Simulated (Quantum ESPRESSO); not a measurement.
## As2Pt (Sperrylite): parallel and opposed starts

Does As2Pt (Sperrylite) prefer parallel or opposed moments?

Method: PBEsol; plane waves with GBRV 1.5 PBEsol potentials, no spin-orbit coupling, in Quantum ESPRESSO 7.5.

### Step 1. Starting point

The structure is cubic, space group Pa-3 (No. 205). The conventional cell has a = 5.966 Å, b = 5.966 Å, c = 5.966 Å, α = 90.00°, β = 90.00°, γ = 90.00°. Nearest to As lie 1 As at 2.42 Å and 3 Pt at 2.49 Å. Nearest to Pt lie 6 As at 2.49 Å. Farther neighbours are not listed.

The cell comes from the Crystallography Open Database.

### Step 2. Run 1 (ferro ++++)

The signs are those of the starting moments on the seeded atoms, the atoms that are given a moment.

pw.in reads:

```
&CONTROL
  calculation = 'scf'
  prefix = 'pwscf'
  outdir = './tmp'
  pseudo_dir = './pseudo'
  disk_io = 'nowf'
/
&SYSTEM
  ibrav = 0
  nat = 12
  ntyp = 2
  ecutwfc = 40
  ecutrho = 280
  nbnd = 69
  occupations = 'smearing'
  smearing = 'fd'
  degauss = 0.00734986
  nspin = 2
  starting_magnetization(1) = 0
  starting_magnetization(2) = 0.0375
/
&ELECTRONS
  conv_thr = 2.4d-08
  electron_maxstep = 150
  mixing_beta = 0.3
/
ATOMIC_SPECIES
As     74.9216 as_pbesol_v1.uspp.F.UPF
Pt    195.0840 pt_pbesol_v1.4.uspp.F.UPF
CELL_PARAMETERS angstrom
   5.9665000000    0.0000000000    0.0000000000
   0.0000000000    5.9665000000    0.0000000000
   0.0000000000    0.0000000000    5.9665000000
ATOMIC_POSITIONS crystal
As      0.3830000000    0.3830000000    0.3830000000
As      0.1170000000    0.6170000000    0.8830000000
As      0.8830000000    0.1170000000    0.6170000000
As      0.6170000000    0.8830000000    0.1170000000
As      0.6170000000    0.6170000000    0.6170000000
As      0.8830000000    0.3830000000    0.1170000000
As      0.1170000000    0.8830000000    0.3830000000
As      0.3830000000    0.1170000000    0.8830000000
Pt      0.0000000000    0.0000000000    0.0000000000
Pt      0.5000000000    0.0000000000    0.5000000000
Pt      0.5000000000    0.5000000000    0.0000000000
Pt      0.0000000000    0.5000000000    0.5000000000
K_POINTS automatic
4 4 4 0 0 0
```

The run is started by

```
$ OMP_NUM_THREADS=1 mpirun -n 4 pw.x -nk 4 -in pw.in > pw.out
```

Log:

```text
Program PWSCF v.7.5 starts

     Message from routine setup:
     using ibrav=0 with symmetry is DISCOURAGED, use correct ibrav instead

     K-points division:     npool     =       4
     Subspace diagonalization in iterative solution of the eigenvalue problem:

     G-vector sticks info
     --------------------
     sticks:   dense  smooth     PW     G-vecs:    dense   smooth      PW
     Sum        2837    1617    481               113369    49029    7689

     Using Slab Decomposition

     bravais-lattice index     =            0
     lattice parameter (alat)  =      11.2751  a.u.
     unit-cell volume          =    1433.3608 (a.u.)^3
     number of atoms/cell      =           12
     number of atomic types    =            2
     number of electrons       =       104.00
     number of Kohn-Sham states=           69
     kinetic-energy cutoff     =      40.0000  Ry
     charge density cutoff     =     280.0000  Ry
     scf convergence threshold =      2.4E-08
     mixing beta               =       0.3000
     number of iterations used =            8  plain     mixing
     Exchange-correlation= SLA  PW   PSX  PSC
                           (   1   4  10   8   0   0   0)

     celldm(1)=  11.275051  celldm(2)=   0.000000  celldm(3)=   0.000000
     celldm(4)=   0.000000  celldm(5)=   0.000000  celldm(6)=   0.000000

     crystal axes: (cart. coord. in units of alat)
               a(1) = (   1.000000   0.000000   0.000000 )
               a(2) = (   0.000000   1.000000   0.000000 )
               a(3) = (   0.000000   0.000000   1.000000 )

     reciprocal axes: (cart. coord. in units 2 pi/alat)
               b(1) = (  1.000000  0.000000  0.000000 )
               b(2) = (  0.000000  1.000000  0.000000 )
               b(3) = (  0.000000  0.000000  1.000000 )

     PseudoPot. # 1 for As read from file:
     as_pbesol_v1.uspp.F.UPF
     Pseudo is Ultrasoft + core correction, Zval =  5.0
     Generated by new atomic code, or converted to UPF format
     Using radial grid of  875 points,  6 beta functions with:
                l(1) =   0
                l(2) =   0
                l(3) =   1
                l(4) =   1
                l(5) =   2
                l(6) =   2
     Q(r) pseudized with  8 coefficients,  rinner =    1.300   1.300   1.300
                                                       1.300   1.300

     PseudoPot. # 2 for Pt read from file:
     pt_pbesol_v1.4.uspp.F.UPF
     Pseudo is Ultrasoft + core correction, Zval = 16.0
     Generated by new atomic code, or converted to UPF format
     Using radial grid of  985 points,  6 beta functions with:
                l(1) =   0
                l(2) =   0
                l(3) =   1
                l(4) =   1
                l(5) =   2
                l(6) =   2
     Q(r) pseudized with  8 coefficients,  rinner =    1.300   1.300   1.300
                                                       1.300   1.300

     atomic species   valence    mass     pseudopotential
     As                5.00    74.92160     As( 1.00)
     Pt               16.00   195.08400     Pt( 1.00)

     Starting magnetic structure
     atomic species   magnetization
     As              0.000
     Pt              0.037

     24 Sym. Ops., with inversion, found (18 have fractional translation)

   Cartesian axes

     site n.     atom                  positions (alat units)
         1        As     tau(   1) = (   0.3830000   0.3830000   0.3830000  )
         2        As     tau(   2) = (   0.1170000   0.6170000   0.8830000  )
         3        As     tau(   3) = (   0.8830000   0.1170000   0.6170000  )
         4        As     tau(   4) = (   0.6170000   0.8830000   0.1170000  )
         5        As     tau(   5) = (   0.6170000   0.6170000   0.6170000  )
         6        As     tau(   6) = (   0.8830000   0.3830000   0.1170000  )
         7        As     tau(   7) = (   0.1170000   0.8830000   0.3830000  )
         8        As     tau(   8) = (   0.3830000   0.1170000   0.8830000  )
         9        Pt     tau(   9) = (   0.0000000   0.0000000   0.0000000  )
        10        Pt     tau(  10) = (   0.5000000   0.0000000   0.5000000  )
        11        Pt     tau(  11) = (   0.5000000   0.5000000   0.0000000  )
        12        Pt     tau(  12) = (   0.0000000   0.5000000   0.5000000  )

     number of k points=    11  Fermi-Dirac smearing, width (Ry)=  0.0073
                       cart. coord. in units 2pi/alat
        k(    1) = (   0.0000000   0.0000000   0.0000000), wk =   0.0156250
        k(    2) = (   0.0000000   0.0000000   0.2500000), wk =   0.0937500
        k(    3) = (   0.0000000   0.0000000  -0.5000000), wk =   0.0468750
        k(    4) = (   0.0000000   0.2500000   0.2500000), wk =   0.1875000
        k(    5) = (   0.0000000   0.2500000  -0.5000000), wk =   0.0937500
        [... 6 further k-points ...]

     Dense  grid:   113369 G-vectors     FFT dimensions: (  64,  64,  64)

     Smooth grid:    49029 G-vectors     FFT dimensions: (  48,  48,  48)

     Generating pointlists ...
     new r_m :   0.1672 (alat units)  1.8850 (a.u.) for type    1
     new r_m :   0.1721 (alat units)  1.9404 (a.u.) for type    2

     Initial potential from superposition of free atoms

     starting charge     101.9981, renormalised to     104.0000

     negative rho (up, down):  3.755E-01 3.482E-01
     Starting wfcs are   80 randomized atomic wfcs

     Self-consistent Calculation

     iteration #  1     ecut=    40.00 Ry     beta= 0.30
     Davidson diagonalization with overlap
     ethr =  1.00E-02,  avg # of iterations =  4.5

     negative rho (up, down):  3.540E-01 3.342E-01

     total energy              =   -1160.14244570 Ry
     estimated scf accuracy    <       9.32882660 Ry

     total magnetization       =     0.01 Bohr mag/cell
     absolute magnetization    =     0.59 Bohr mag/cell

     iteration #  2     ecut=    40.00 Ry     beta= 0.30
     Davidson diagonalization with overlap
     ethr =  8.97E-03,  avg # of iterations =  2.0

     negative rho (up, down):  3.521E-01 3.365E-01

     total energy              =   -1162.43295106 Ry
     estimated scf accuracy    <       1.02417728 Ry

     total magnetization       =     0.03 Bohr mag/cell
     absolute magnetization    =     0.33 Bohr mag/cell

     iteration #  3     ecut=    40.00 Ry     beta= 0.30
     Davidson diagonalization with overlap
     ethr =  9.85E-04,  avg # of iterations =  1.2

     negative rho (up, down):  3.374E-01 3.348E-01

     total energy              =   -1162.51594180 Ry
     estimated scf accuracy    <       0.09585807 Ry

     total magnetization       =     0.01 Bohr mag/cell
     absolute magnetization    =     0.31 Bohr mag/cell

     [... further iterations left out ...]

     iteration #  8     ecut=    40.00 Ry     beta= 0.30
     Davidson diagonalization with overlap
     ethr =  1.46E-07,  avg # of iterations =  2.3

     negative rho (up, down):  3.365E-01 3.364E-01

     total energy              =   -1162.53983221 Ry
     estimated scf accuracy    <       0.00000201 Ry

     total magnetization       =     0.00 Bohr mag/cell
     absolute magnetization    =     0.01 Bohr mag/cell

     iteration #  9     ecut=    40.00 Ry     beta= 0.30
     Davidson diagonalization with overlap
     ethr =  1.93E-09,  avg # of iterations =  8.0

     negative rho (up, down):  3.364E-01 3.364E-01

     total energy              =   -1162.53983873 Ry
     estimated scf accuracy    <       0.00000711 Ry

     total magnetization       =     0.00 Bohr mag/cell
     absolute magnetization    =     0.00 Bohr mag/cell

     iteration # 10     ecut=    40.00 Ry     beta= 0.30
     Davidson diagonalization with overlap
     ethr =  1.93E-09,  avg # of iterations =  2.0

     negative rho (up, down):  3.364E-01 3.364E-01

     total energy              =   -1162.53984024 Ry
     estimated scf accuracy    <       0.00000004 Ry

     total magnetization       =    -0.00 Bohr mag/cell
     absolute magnetization    =     0.00 Bohr mag/cell

     iteration # 11     ecut=    40.00 Ry     beta= 0.30
     Davidson diagonalization with overlap
     ethr =  4.31E-11,  avg # of iterations =  4.0

     negative rho (up, down):  3.364E-01 3.364E-01

     Magnetic moment per site  (integrated on atomic sphere of radius R)
     atom   1 (R=0.167)  charge=  2.6063  magn= -0.0000
     atom   2 (R=0.167)  charge=  2.6063  magn= -0.0000
     atom   3 (R=0.167)  charge=  2.6063  magn= -0.0000
     atom   4 (R=0.167)  charge=  2.6063  magn= -0.0000
     atom   5 (R=0.167)  charge=  2.6063  magn= -0.0000
     atom   6 (R=0.167)  charge=  2.6063  magn= -0.0000
     atom   7 (R=0.167)  charge=  2.6063  magn= -0.0000
     atom   8 (R=0.167)  charge=  2.6063  magn= -0.0000
     atom   9 (R=0.172)  charge= 13.1193  magn=  0.0000
     atom  10 (R=0.172)  charge= 13.1193  magn=  0.0000
     atom  11 (R=0.172)  charge= 13.1193  magn=  0.0000
     atom  12 (R=0.172)  charge= 13.1193  magn=  0.0000

     End of self-consistent calculation

     [... lines left out ...]
     the Fermi energy is    12.5060 ev

!    total energy              =   -1162.53984042 Ry
     estimated scf accuracy    <          5.1E-09 Ry
     smearing contrib. (-TS)   =      -0.00095492 Ry
     internal energy E=F+TS    =   -1162.53888550 Ry

     The total energy is F=E-TS. E is the sum of the following terms:
     one-electron contribution =    -267.48174317 Ry
     hartree contribution      =     195.66843457 Ry
     xc contribution           =    -477.44820736 Ry
     ewald contribution        =    -613.27736953 Ry

     total magnetization       =    -0.00 Bohr mag/cell
     absolute magnetization    =     0.00 Bohr mag/cell

     convergence has been achieved in  11 iterations

=------------------------------------------------------------------------------=
   JOB DONE.
=------------------------------------------------------------------------------=
```

The job ended after 73 s (4 MPI ranks of Arm Neoverse V2, shared host; peak memory 1.1 GiB; 4.9 min of CPU time).

The spin moment in the atom's sphere vanishes on all atoms.

Read from the output:

| Quantity | Value |
| --- | --- |
| smearing term TS | 0.01299 eV |
| magnetization | 0 μB |
| absolute magnetization | 0 μB |
| final state | non-magnetic |

(Part 1 of 2 ends here.)

[Logs and program files are shortened in this print: banners, set-up blocks, solver, clock and traceback lines can be left out without a mark of their own.]

[Logs are printed without paths, hosts, clocks, repeated set-up lines and the standing remarks that a program may print on its own settings, such as how far it seeks lower states.]

[Hosts, paths, dates, database ids (printed as entryN), source tags and the programs' standing remarks are cut or masked in the printed files.]

[Where a cell is said to come from a database of computed structures, the database is the Materials Project.]
